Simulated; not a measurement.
## V_P-Be_B in BP (F-43m), charge +3

How does the lattice of BP (F-43m) respond to V_P-Be_B at charge +3, and which states lie at the filling edge? The model is a cell of 54 host atoms with 1 site emptied and Be put on another atom's site.

Calculated with an electronic-structure code; plane-wave PAW DFT, r2SCAN; relaxation and single points of a defect supercell at fixed charge in a uniform background.

## Step 1: The starting structure

The cell holds 53 atoms: 26 B, 26 P and 1 Be. Cell: a = 9.623 Å, b = 9.623 Å, c = 9.623 Å, α = 60.0°, β = 60.0°, γ = 60.0°. It derives from BP (space group F-43m). Nearest the centre at fractional (0.292, 0.625, 0.625): Be34 at 0.98 Å, P15 at 2.47 Å, P11 at 2.47 Å, P27 at 2.47 Å, B16 at 2.47 Å, B28 at 2.47 Å, B32 at 2.47 Å, B5 at 3.35 Å. The cell carries charge +3.

Known beforehand: the electronic dielectric constant, 9.31, and the static one, 9.42, computed on the host (DFPT, PBEsol, on the r2SCAN cell), and a cell off the functional's own equilibrium shifts the ionic part.

The cell's shortest repeat is 9.6 Å.

The run is spin-polarised, with the moment locked to 1 μB.

## Step 2: Geometry, r2SCAN

Each atom starts 0.05 Å or so off its site in a random direction: a symmetric start keeps its symmetry, and would miss off-centre moves and Jahn–Teller distortions. Forces are taken on a 2×2×2 shifted mesh. The cell holds 3 electrons fewer than the neutral one, with a uniform background that keeps it neutral on the whole. The electron count is odd, so at least one spin is unpaired; this run locks the moment at 1 μB.

Input file qp3_M1.relax/input.yaml:

```yaml
crystal:
  lattice:
    - [0.0, 6.80455623, 6.80455623]
    - [6.80455623, 0.0, 6.80455623]
    - [6.80455623, 6.80455623, 0.0]
  atoms:
    - { symbol: B, position: [0.0, 0.0, 0.0] }
    - { symbol: P, position: [0.25, 0.25, 0.25] }
    - { symbol: B, position: [0.0, 0.0, 0.33333333] }
    - { symbol: P, position: [0.25, 0.25, 0.58333333] }
    - { symbol: B, position: [0.0, 0.0, 0.66666667] }
    - { symbol: P, position: [0.25, 0.25, 0.91666667] }
    - { symbol: B, position: [0.0, 0.33333333, 0.0] }
    - { symbol: P, position: [0.25, 0.58333333, 0.25] }
    - { symbol: B, position: [0.0, 0.33333333, 0.33333333] }
    - { symbol: B, position: [0.0, 0.33333333, 0.66666667] }
    - { symbol: P, position: [0.25, 0.58333333, 0.91666667] }
    - { symbol: B, position: [0.0, 0.66666667, 0.0] }
    - { symbol: P, position: [0.25, 0.91666667, 0.25] }
    - { symbol: B, position: [0.0, 0.66666667, 0.33333333] }
    - { symbol: P, position: [0.25, 0.91666667, 0.58333333] }
    - { symbol: B, position: [0.0, 0.66666667, 0.66666667] }
    - { symbol: P, position: [0.25, 0.91666667, 0.91666667] }
    - { symbol: B, position: [0.33333333, 0.0, 0.0] }
    - { symbol: P, position: [0.58333333, 0.25, 0.25] }
    - { symbol: B, position: [0.33333333, 0.0, 0.33333333] }
    - { symbol: P, position: [0.58333333, 0.25, 0.58333333] }
    - { symbol: B, position: [0.33333333, 0.0, 0.66666667] }
    - { symbol: P, position: [0.58333333, 0.25, 0.91666667] }
    - { symbol: B, position: [0.33333333, 0.33333333, 0.0] }
    - { symbol: P, position: [0.58333333, 0.58333333, 0.25] }
    - { symbol: B, position: [0.33333333, 0.33333333, 0.33333333] }
    - { symbol: P, position: [0.58333333, 0.58333333, 0.58333333] }
    - { symbol: B, position: [0.33333333, 0.33333333, 0.66666667] }
    - { symbol: P, position: [0.58333333, 0.58333333, 0.91666667] }
    - { symbol: B, position: [0.33333333, 0.66666667, 0.0] }
    - { symbol: P, position: [0.58333333, 0.91666667, 0.25] }
    - { symbol: B, position: [0.33333333, 0.66666667, 0.33333333] }
    - { symbol: P, position: [0.58333333, 0.91666667, 0.58333333] }
    - { symbol: Be, position: [0.33333333, 0.66666667, 0.66666667] }
    - { symbol: P, position: [0.58333333, 0.91666667, 0.91666667] }
    - { symbol: B, position: [0.66666667, 0.0, 0.0] }
    - { symbol: P, position: [0.91666667, 0.25, 0.25] }
    - { symbol: B, position: [0.66666667, 0.0, 0.33333333] }
    - { symbol: P, position: [0.91666667, 0.25, 0.58333333] }
    - { symbol: B, position: [0.66666667, 0.0, 0.66666667] }
    - { symbol: P, position: [0.91666667, 0.25, 0.91666667] }
    - { symbol: B, position: [0.66666667, 0.33333333, 0.0] }
    - { symbol: P, position: [0.91666667, 0.58333333, 0.25] }
    - { symbol: B, position: [0.66666667, 0.33333333, 0.33333333] }
    - { symbol: P, position: [0.91666667, 0.58333333, 0.58333333] }
    - { symbol: B, position: [0.66666667, 0.33333333, 0.66666667] }
    - { symbol: P, position: [0.91666667, 0.58333333, 0.91666667] }
    - { symbol: B, position: [0.66666667, 0.66666667, 0.0] }
    - { symbol: P, position: [0.91666667, 0.91666667, 0.25] }
    - { symbol: B, position: [0.66666667, 0.66666667, 0.33333333] }
    - { symbol: P, position: [0.91666667, 0.91666667, 0.58333333] }
    - { symbol: B, position: [0.66666667, 0.66666667, 0.66666667] }
    - { symbol: P, position: [0.91666667, 0.91666667, 0.91666667] }
  host:
    repeats: [3, 3, 3]
    atoms:
      - { symbol: B, position: [0.0, 0.0, 0.0] }
      - { symbol: P, position: [0.75, 0.75, 0.75] }
total_charge: 3
basis:
  ecutwfc: 500
  xc_grid: 2
hamiltonian:
  xc: r2scan
  pseudopotentials: { kind: paw, paw: { folder: soft_1 } }
kpoints:
  mp_grid: { grid: [2, 2, 2], shift: [0.5, 0.5, 0.5] }
magnetization:
  spin_polarized: true
  initial_magnetization: 1
  spin_locking: { lock_magnetization: hard }
scf:
  occupations: { method: fixed }
  max_iter: 60
output:
  forces: true
  charged_corrections:
    epsilon: 9.31
    static_epsilon: 9.42
    defect_position: [0.291667, 0.625, 0.625]
relax:
  f_tol: 0.02
  max_steps: 80
  random_displacement: { amplitude: 0.05, seed: 6928 }
checkpoint:
  write: "../qp3_M1.relax.run"
  compress: false
  write_wavefunctions: true
  write_every: 100000
```

The run is started by

```sh
$ dft run input.yaml --threads 4 --pin off --max-ram 7536MiB --backend cpu --events-out ev --progress --plain --runs-dir out
```

Numbers of over 12 decimals in the logs are rounded to 6 here.

The program printed:

```text
[... repeated set-up lines and file paths are left out, and long positions are rounded to six places ...]
Warning: This run holds its total moment fixed (magnetization.spin_locking.lock_magnetization: hard) and mixes its density by anderson or broyden (scf.mixing.algorithm, typed or taken by auto). [...]
Engine: dft, aarch64-unknown-linux-gnu
Pseudopotentials: kind: paw
Pseudopotential: B, paw, valence charge 3, recommended cutoff 500 eV (meta_gga), soft_1/B.paw
Pseudopotential: P, paw, valence charge 5, recommended cutoff 500 eV (meta_gga), soft_1/P.paw
Pseudopotential: Be, paw, valence charge 2, recommended cutoff 500 eV (meta_gga), soft_1/Be.paw
Functional definition: r2SCAN
  parameter k0 = 0.174
  parameter k1 = 0.065
  parameter a1 = 4.9479
  exchange = r2scan_x(k0 = k0, k1 = k1, a1 = a1)
  correlation = r2scan_c
Crystal: 53 atoms, lattice volume = 630.129 Å³
Basis set: ecut = 500 eV, 16049 PW (Γ), exchange–correlation on 144×144×144 points (8 copies of the dense FFT grid, shifted against one another)
Bands: 157, of which v1, the nominal top of the filled ones, is band 104 counted from 1 (103 counted from 0)
Symmetry: 1 space group operations
k-points: 4 of 8 (time reversal used)
Non-local potential: B, projectors of the file, l = 0: 2, l = 1: 2, l = 2: 1
Non-local potential: P, projectors of the file, l = 0: 2, l = 1: 2, l = 2: 1
Non-local potential: Be, projectors of the file, l = 0: 2, l = 1: 2, l = 2: 1
PAW form: soft (Blöchl's): semilocal exchange-correlation on the pseudo side does not see the compensation charge
PAW frozen core: B, regenerated for the run's functional (the file was generated under x = pbe(κ = 0.804, μ = 0.219515), c = pbe(β = 0.066725))
PAW frozen core: P, regenerated for the run's functional (the file was generated under x = pbe(κ = 0.804, μ = 0.219515), c = pbe(β = 0.066725))
PAW frozen core: Be, regenerated for the run's functional (the file was generated under x = pbe(κ = 0.804, μ = 0.219515), c = pbe(β = 0.066725))
PAW one-centre angular grid: B, 302 points (default); XC on 223 of its mesh's 2233 points in the sphere
PAW one-centre angular grid: P, 302 points (default); XC on 160 Gauss nodes
PAW one-centre angular grid: Be, 302 points (default); XC on 224 Gauss nodes
Initial density: superposition of atomic densities (chi_scale 0.1, normalization cell, long waves kept (reshape's long-wave potential 0.06 eV rms))
Starting moments: Σ|m| = 1 μB on 53 of 53 sites
Initial wavefunctions: pseudopotential atomic-orbital guess
Functional: x = r2scan, c = r2scan; τ floored in thin density (d = 2e-4 eV/Å³)
SCF iter   1: F=—  HF=-23955.727628 eV  |F-HF|=—  |Δ(HF+E_count)|=         —  Δρ=4.22e-2 (↑4.22e-2 ↓4.13e-2)  dr2=5.07e1  dr2_τ=1.22e0  dr2_m=5.03e-3  M=1.000 μB ∫|m|=1.001 μB  β_m=1.20  ethr=3.10e-3  ⟨swp⟩=5.0  Hψ=4782  notcnv=0  defer=398
preconditioner: auto → Resta (q_TF=auto, 2.266 Å⁻¹)  ε∞=4.5  [insulator: Δε(μ)=0.072 eV  Ē_g=11.449 eV  n_scr=136 (ndim 8)  ℏωp=21.3 eV  f_vac=0.000  ε∞_Penn≈4.5]
spin=Collinear: Resta preconditioning applied to the charge; magnetization (m = ρ↑ − ρ↓) channel mixes plain (no charge-response kernel on spin).
SCF iter   2: F=—  HF=-23948.879366 eV  |F-HF|=—  |Δ(HF+E_count)|=    6.85e0  Δρ=2.89e-2 (↑2.88e-2 ↓2.89e-2)  dr2=2.19e1  dr2_τ=4.69e-2  dr2_m=1.62e-3  M=1.000 μB ∫|m|=1.059 μB  β_m=1.20  ethr=3.10e-3  ⟨swp⟩=2.0  Hψ=1937  notcnv=0  defer=408  κ⁻¹=1.0e0(r=1)
SCF iter   3: F=—  HF=-23946.035936 eV  |F-HF|=—  |Δ(HF+E_count)|=    2.84e0  Δρ=1.06e-2 (↑1.04e-2 ↓1.06e-2)  dr2=2.92e0  dr2_τ=9.11e-3  dr2_m=3.04e-3  M=1.000 μB ∫|m|=1.096 μB  β_m=1.20  ethr=3.10e-3  ⟨swp⟩=2.6  Hψ=1721  notcnv=0  defer=411  κ⁻¹=5.2e-2(r=2)
SCF iter   4: F=—  HF=-23945.877851 eV  |F-HF|=—  |Δ(HF+E_count)|=   1.58e-1  Δρ=5.39e-3 (↑5.36e-3 ↓5.39e-3)  dr2=8.04e-1  dr2_τ=2.95e-3  dr2_m=4.55e-4  M=1.000 μB ∫|m|=1.053 μB  β_m=1.20  ethr=1.41e-3  ⟨swp⟩=2.1  Hψ=1133  notcnv=0  defer=411  κ⁻¹=2.2e-2(r=3)
SCF iter   5: F=—  HF=-23945.869446 eV  |F-HF|=—  |Δ(HF+E_count)|=   8.40e-3  Δρ=1.98e-3 (↑1.91e-3 ↓1.98e-3)  dr2=1.13e-1  dr2_τ=2.95e-4  dr2_m=1.42e-4  M=1.000 μB ∫|m|=1.045 μB  β_m=1.20  ethr=3.88e-4  ⟨swp⟩=3.2  Hψ=1599  notcnv=0  defer=411  κ⁻¹=1.2e-3(r=4)
SCF iter   6: F=—  HF=-23945.874022 eV  |F-HF|=—  |Δ(HF+E_count)|=   4.58e-3  Δρ=7.81e-4 (↑7.81e-4 ↓7.63e-4)  dr2=1.41e-2  dr2_τ=7.48e-5  dr2_m=1.05e-4  M=1.000 μB ∫|m|=1.065 μB  β_m=1.20  ethr=5.44e-5  ⟨swp⟩=3.4  Hψ=1787  notcnv=0  defer=412  κ⁻¹=3.4e-4(r=5)
SCF iter   7: F=—  HF=-23945.878751 eV  |F-HF|=—  |Δ(HF+E_count)|=   4.73e-3  Δρ=4.54e-4 (↑4.19e-4 ↓4.54e-4)  dr2=2.96e-3  dr2_τ=6.28e-5  dr2_m=3.76e-5  M=1.000 μB ∫|m|=1.058 μB  β_m=1.20  ethr=6.81e-6  ⟨swp⟩=3.2  Hψ=1713  notcnv=0  defer=412  κ⁻¹=2.8e-5(r=6)
SCF iter   8: F=—  HF=-23945.879842 eV  |F-HF|=—  |Δ(HF+E_count)|=   1.09e-3  Δρ=2.17e-4 (↑2.17e-4 ↓2.14e-4)  dr2=7.66e-4  dr2_τ=1.31e-5  dr2_m=1.00e-5  M=1.000 μB ∫|m|=1.051 μB  β_m=1.20  ethr=1.43e-6  ⟨swp⟩=2.6  Hψ=1950  notcnv=0  defer=412  κ⁻¹=7.9e-6(r=7)
SCF iter   9: F=—  HF=-23945.880157 eV  |F-HF|=—  |Δ(HF+E_count)|=   3.15e-4  Δρ=9.13e-5 (↑9.13e-5 ↓8.78e-5)  dr2=2.31e-4  dr2_τ=1.54e-6  dr2_m=7.72e-6  M=1.000 μB ∫|m|=1.054 μB  β_m=1.20  ethr=3.70e-7  ⟨swp⟩=2.1  Hψ=1474  notcnv=0  defer=412  κ⁻¹=4.6e-6(r=8)
SCF iter  10: F=—  HF=-23945.880214 eV  |F-HF|=—  |Δ(HF+E_count)|=   5.68e-5  Δρ=2.42e-5 (↑2.40e-5 ↓2.42e-5)  dr2=1.62e-5  dr2_τ=9.84e-8  dr2_m=3.22e-7  M=1.000 μB ∫|m|=1.056 μB  β_m=1.20  ethr=1.12e-7  ⟨swp⟩=2.9  Hψ=1698  notcnv=0  defer=412  κ⁻¹=8.4e-7(r=8)
SCF iter  11: F=—  HF=-23945.880217 eV  |F-HF|=—  |Δ(HF+E_count)|=   3.70e-6  Δρ=1.28e-5 (↑1.24e-5 ↓1.28e-5)  dr2=4.06e-6  dr2_τ=4.50e-8  dr2_m=3.02e-8  M=1.000 μB ∫|m|=1.055 μB  β_m=1.20  ethr=4.83e-9  ⟨swp⟩=4.9  Hψ=3352  notcnv=0  κ⁻¹=2.0e-6(r=8)
SCF iter  12: F=-23945.880218 eV  HF=-23945.880218 eV  |F-HF|=2.00e-7  |Δ(HF+E_count)|=   5.15e-7  Δρ=6.10e-6 (↑6.06e-6 ↓6.10e-6)  dr2=9.00e-7  dr2_τ=1.48e-8  dr2_m=1.25e-8  M=1.000 μB ∫|m|=1.055 μB  ethr=1.96e-9  ⟨swp⟩=4.0  Hψ=2750  notcnv=0
SCF 1 converged in 12 iterations: F = -23945.880218 eV  dr2 = 9.00e-7
  greatest PAW one-centre occupation: 0.772 electrons in one spin orbital (limit 2), on the P atom at site 10 (counted from 0), in its partial waves of l = 0
relax step   1: F+E_penalty+E_count = -23945.88021814 eV  Δ(F+E_penalty+E_count) = +0.000e0 eV  max|allowed force component| = 2.224e0 eV/Å  Δτ_max = 0.0000 Å  (12 SCF iters, dr2 threshold 1.00e-5 eV, accepted)
[... the SCF cycles and remarks between the steps are left out from here to the last step ...]
[...]
SCF iter   3: F=—  HF=-23948.454520 eV  |F-HF|=—  |Δ(HF+E_count)|=   3.30e-5  Δρ=4.43e-5 (↑2.49e-5 ↓4.43e-5)  dr2=2.23e-5  dr2_τ=7.80e-8  dr2_m=6.96e-7  M=1.000 μB ∫|m|=1.069 μB  β_m=1.20  ethr=8.49e-8  ⟨swp⟩=2.1  Hψ=1679  notcnv=0  defer=401  κ⁻¹=8.4e-2(r=2)
SCF iter   4: F=—  HF=-23948.454321 eV  |F-HF|=—  |Δ(HF+E_count)|=   1.99e-4  Δρ=1.75e-5 (↑9.79e-6 ↓1.75e-5)  dr2=3.41e-6  dr2_τ=9.21e-9  dr2_m=2.35e-7  M=1.000 μB ∫|m|=1.069 μB  β_m=1.20  ethr=1.08e-8  ⟨swp⟩=2.0  Hψ=1465  notcnv=0  defer=401  κ⁻¹=2.1e-2(r=3)
SCF iter   5: F=—  HF=-23948.454323 eV  |F-HF|=—  |Δ(HF+E_count)|=   1.71e-6  Δρ=5.59e-6 (↑5.59e-6 ↓4.40e-6)  dr2=3.59e-7  dr2_τ=1.14e-9  dr2_m=1.55e-8  M=1.000 μB ∫|m|=1.069 μB  β_m=1.20  ethr=1.64e-9  ⟨swp⟩=2.8  Hψ=1720  notcnv=0  defer=401  κ⁻¹=8.1e-4(r=4)
SCF iter   6: F=—  HF=-23948.454323 eV  |F-HF|=—  |Δ(HF+E_count)|=   1.89e-7  Δρ=2.33e-6 (↑2.33e-6 ↓2.18e-6)  dr2=8.07e-8  dr2_τ=2.43e-10  dr2_m=1.31e-9  M=1.000 μB ∫|m|=1.069 μB  β_m=1.20  ethr=4.83e-11  ⟨swp⟩=5.0  Hψ=3904  notcnv=0  κ⁻¹=2.1e-4(r=5)
SCF iter   7: F=—  HF=-23948.454323 eV  |F-HF|=—  |Δ(HF+E_count)|=   3.56e-8  Δρ=8.80e-7 (↑7.98e-7 ↓8.80e-7)  dr2=1.40e-8  dr2_τ=6.15e-11  dr2_m=4.63e-10  M=1.000 μB ∫|m|=1.069 μB  β_m=1.20  ethr=3.90e-11  ⟨swp⟩=4.0  Hψ=3175  notcnv=0  κ⁻¹=7.1e-5(r=6)
SCF iter   8: F=-23948.454323 eV  HF=-23948.454323 eV  |F-HF|=6.48e-10  |Δ(HF+E_count)|=   5.77e-9  Δρ=3.26e-7 (↑2.85e-7 ↓3.26e-7)  dr2=2.40e-9  dr2_τ=1.18e-11  dr2_m=5.64e-11  M=1.000 μB ∫|m|=1.069 μB  ethr=6.76e-12  ⟨swp⟩=3.0  Hψ=2712  notcnv=0
SCF 18 converged in 8 iterations: F = -23948.454323 eV  dr2 = 2.40e-9
relax step  18: F+E_penalty+E_count = -23948.45432276 eV  Δ(F+E_penalty+E_count) = +4.609e-6 eV  max|allowed force component| = 1.140e-2 eV/Å  Δτ_max = 0.0016 Å  (8 SCF iters, accepted)
NSCF: frozen V_eff on 4 k-points
the band table was solved once a step of the walk had ended and its energy, with any forces and stress, was formed, with the checks that follow a solve (7867 applications of the Hamiltonian). They found nothing against the state; [...]
iter 1 solved again at ethr=1.16e-12 eV; its pass at ethr=3.10e-3 eV (dr2=2.40e-9 eV) is discarded
SCF iter   1: F=—  HF=-23948.454323 eV  |F-HF|=—  |Δ(HF+E_count)|=         —  Δρ=3.24e-7 (↑2.86e-7 ↓3.24e-7)  dr2=2.39e-9  dr2_τ=1.17e-11  dr2_m=5.46e-11  M=1.000 μB ∫|m|=1.069 μB  β_m=1.20  ethr=1.16e-12  ⟨swp⟩=2.9  Hψ=4382  notcnv=0
SCF iter   2: F=-23948.454323 eV  HF=-23948.454323 eV  |F-HF|=4.22e-10  |Δ(HF+E_count)|=  5.93e-10  Δρ=2.24e-7 (↑2.19e-7 ↓2.24e-7)  dr2=1.33e-9  dr2_τ=3.77e-12  dr2_m=2.45e-12  M=1.000 μB ∫|m|=1.069 μB  ethr=1.16e-12  ⟨swp⟩=2.0  Hψ=1961  notcnv=0
SCF 19 converged in 2 iterations: F = -23948.454323 eV  dr2 = 1.33e-9
NSCF: frozen V_eff on 4 k-points
the band table was solved once a step of the walk had ended and its energy, with any forces and stress, was formed, with the checks that follow a solve (4864 applications of the Hamiltonian). They found nothing against the state; [...]
SCF converged after 2 iterations
Stability not checked: this state was not tested for a lower state beside it, because the mixer in use, unlike msr1, does not test its closes by its own steps (another_mixer; see scf.mixing.algorithm and scf.lower_state_search)
Magnetization: 1.0000 μB (104.0000 up, 103.0000 down)
Absolute magnetization: 1.0698 μB (∫|ρ↑−ρ↓|, with the PAW one-centre terms)
Spin contamination: 0.0018 ħ² per cell (⟨S²⟩ above its minimum at these occupations)
Per-site moments (μB) at R_I (Å): [(0.00613891, 0.804879), (0.015673, 0.805441), (0.00574289, 0.803117), [... 50 left out ...]
Free energy (F): -23948.454323 eV
Harris-Foulkes:  -23948.454323 eV  (|F-HF|=4.22e-10)
Internal energy: -23948.454323 eV  (E = F + TS)
E sigma→0 (E₀):  -23948.454323 eV
Fermi energy:    8.408254 (↑ 8.485631, ↓ 8.139039) eV
--- Per-component energies (eV) ---
  E_band       = 411.283930
  E_kinetic    = 3100.295536
  E_local      = -1964.569121  (includes V_loc(G=0)·N_el)
  E_nonlocal   = 1013.336165
  E_hartree    = 603.426889
  E_xc         = -2623.172042
  E_vxc        = -2806.068426  (∫ρ·V_xc dr)
  E_paw        = -16845.087239  (= ΣΔE_a)
  E_vpaw       = -265.693161  (= ΣTr[D̂ρ^β])
  E_aug_tail   = 0.000007  (compensation charges beyond the density's cutoff)
  E_vtau       = 127.129210  (kinetic-family band-sum trace: ∫τ·v_τ [+ j·A + Jᵃ·Aᵃ] dr)
  E_ewald      = -7229.831094
  E_core_change = -2.853423  (= ΣΔE_core)
  E_smearing   = -0.000000  (= −TS)
  E_closure    = 0.000000  (closes the sum)
  E_deformation_potential = 47.590308  (in the stress; not in F)
  Σ components = -23948.454323   (vs F -23948.454323, Δ=0.00e0)
--- Forces (eV/Å), atoms counted from 1 ---
  atom   1  B      0.00267782    -0.00299931     0.00046671
  atom   2  P     -0.00784273     0.00748395    -0.00100359
  [... 2 atoms left out ...]
  atom   5  B      0.00524493    -0.00555043     0.00013208
  [... 5 atoms left out ...]
  atom  11  P     -0.00765018     0.00609302     0.00109208
  atom  12  B      0.00450035    -0.00813996     0.00200364
  [... 2 atoms left out ...]
  atom  15  P     -0.00726116     0.00844542    -0.00289089
  atom  16  B     -0.00107304    -0.00221989    -0.00117569
  [... 3 atoms left out ...]
  atom  20  B      0.00590260    -0.00736882     0.00144021
  [... 6 atoms left out ...]
  atom  27  P     -0.00876684     0.01031982     0.00167988
  atom  28  B      0.00337076     0.00038063    -0.00205921
  [... 3 atoms left out ...]
  atom  32  B      0.00410411    -0.00287311     0.00147913
  [... 1 atom left out ...]
  atom  34  Be     0.01134861    -0.00796758    -0.00211277
  [... 19 atoms left out ...]
  max |Σ_I F_I| component: 2.92e-3 eV/Å
--- Charged-cell corrections in eV (Makov–Payne, q = +3.000 e, ε = 9.420) ---
  F (periodic)     = -23948.454323  (uncorrected; the corrections below are reported, never added to it)
  E_corr1          = +2.317447  (monopole, q²α_M/2εL)
  F Makov-Payne    = -23946.136875  (F + E_corr1; no measured alignment; for a localised charge, not one spread in a band: unchecked)
  no potential alignment in this run, which stands beside a crystal: run the host's input off dft write-host-input, and read the two finished runs by dft place-levels (neither reads a slab, a wire or a sheet, whose cell leaves a vacuum)
--- Band table (eV; the first three rows and the last of 8) ---
  k-point 0 ↑: bands = ["-7.2078", "-6.2057", "-5.6363", "-5.6353", [... 149 left out ...] "15.0702", "15.0732", "15.3227", "15.5103"]
  k-point 1 ↑: bands = ["-6.8867", "-6.5298", "-6.1867", "-5.9454", [... 149 left out ...] "15.2006", "15.2542", "15.3104", "15.3769"]
  [... further k-points left out ...]
--- Relaxed structure (18 steps of the walk, 17 accepted, 0 SCFs on fresh bases) ---
  F+E_penalty+E_count = -23948.45432276 eV   max|allowed force component| = 1.140e-2 eV/Å
  atoms:
    - { symbol: B, position: [-0.000525, -0.000469, 0.000412] }
    - { symbol: P, position: [0.249477, 0.251372, 0.251292] }
    [... 2 atoms left out ...]
    - { symbol: B, position: [-0.002826, 0.001971, 0.668290] }
    [... 5 atoms left out ...]
    - { symbol: P, position: [0.243362, 0.578166, 0.929595] }
    - { symbol: B, position: [-0.002872, 0.667256, 0.003151] }
    [... 2 atoms left out ...]
    - { symbol: P, position: [0.243378, 0.929830, 0.578054] }
    - { symbol: B, position: [-0.041771, 0.681346, 0.682004] }
    [... 3 atoms left out ...]
    - { symbol: B, position: [0.334076, 0.001822, 0.331471] }
    [... 6 atoms left out ...]
    - { symbol: P, position: [0.594860, 0.578182, 0.578055] }
    - { symbol: B, position: [0.347527, 0.291937, 0.681887] }
    [... 3 atoms left out ...]
    - { symbol: B, position: [0.347599, 0.681292, 0.292596] }
    [... 1 atom left out ...]
    - { symbol: Be, position: [0.336023, 0.669230, 0.670181] }
    [... 19 atoms left out ...]
```

It took 16 min on 4 threads of Arm Neoverse V1, shared host; peak memory 3.4 GiB.

Step by step:

```tsv
step	energy less that of the first step (eV)	largest force component (eV/Å)
1	0.0000	2.2237
2	-1.8126	0.9842
3	-2.5363	0.2774
4	-2.5553	0.2137
5	-2.5739	0.0181
6	-2.5739	0.0182
7	-2.5741	0.0056
8	-2.5741	0.0016
9	-2.5741	0.0009
10	-2.5741	0.0007
11	-2.5741	0.0012
12	-2.5741	0.0057
13	-2.5741	0.0055
14	-2.5660	0.1424
15	-2.5741	0.0036
16	-2.5741	0.0022
17	-2.5741	0.0022
18	-2.5741	0.0114
```

Relaxation step 14 was tried and not accepted.

The atoms that moved most (Å, from the sites as typed, ahead of the random displacement, the mean shift of all atoms taken out):

```tsv
atom	dx	dy	dz	length
B28	-0.181	0.201	-0.181	0.325
B32	-0.180	-0.180	0.201	0.324
B16	0.201	-0.179	-0.180	0.324
P15	0.051	-0.081	0.049	0.107
P11	0.050	0.043	-0.076	0.101
P27	-0.074	0.043	0.048	0.098
Be34	0.039	0.043	0.040	0.070
P47	0.012	0.036	-0.005	0.039
```

The largest force component ends at 0.0114 eV/Å, within the tolerance of 0.02 eV/Å. The energy fell by 2.57 eV, counted from the randomly displaced start.

The atoms nearest to the centre after the run:

```tsv
atom	distance (Å)
Be34	1.051
P27	2.548
P11	2.557
P15	2.559
B32	2.766
B28	2.771
B16	2.773
P25	3.354
P13	3.357
P21	3.357
P51	3.362
P6	3.362
P47	3.364
B20	3.373
B50	3.375
B46	3.377
```

(Part 1 of 2 ends here.)

[Logs are printed without paths, hosts, clocks, repeated set-up lines and the standing remarks that a program may print on its own settings, such as how far it seeks lower states.]

[Hosts, paths, dates, database ids (printed as entryN), source tags and the programs' standing remarks are cut or masked in the printed files.]

[A defect's name tells the site on which it was built; relaxed atoms can leave that site.]

[For some hosts the program warned that the k-mesh of the response run may be too coarse for force constants and the static dielectric constant; such warnings are not shown here.]
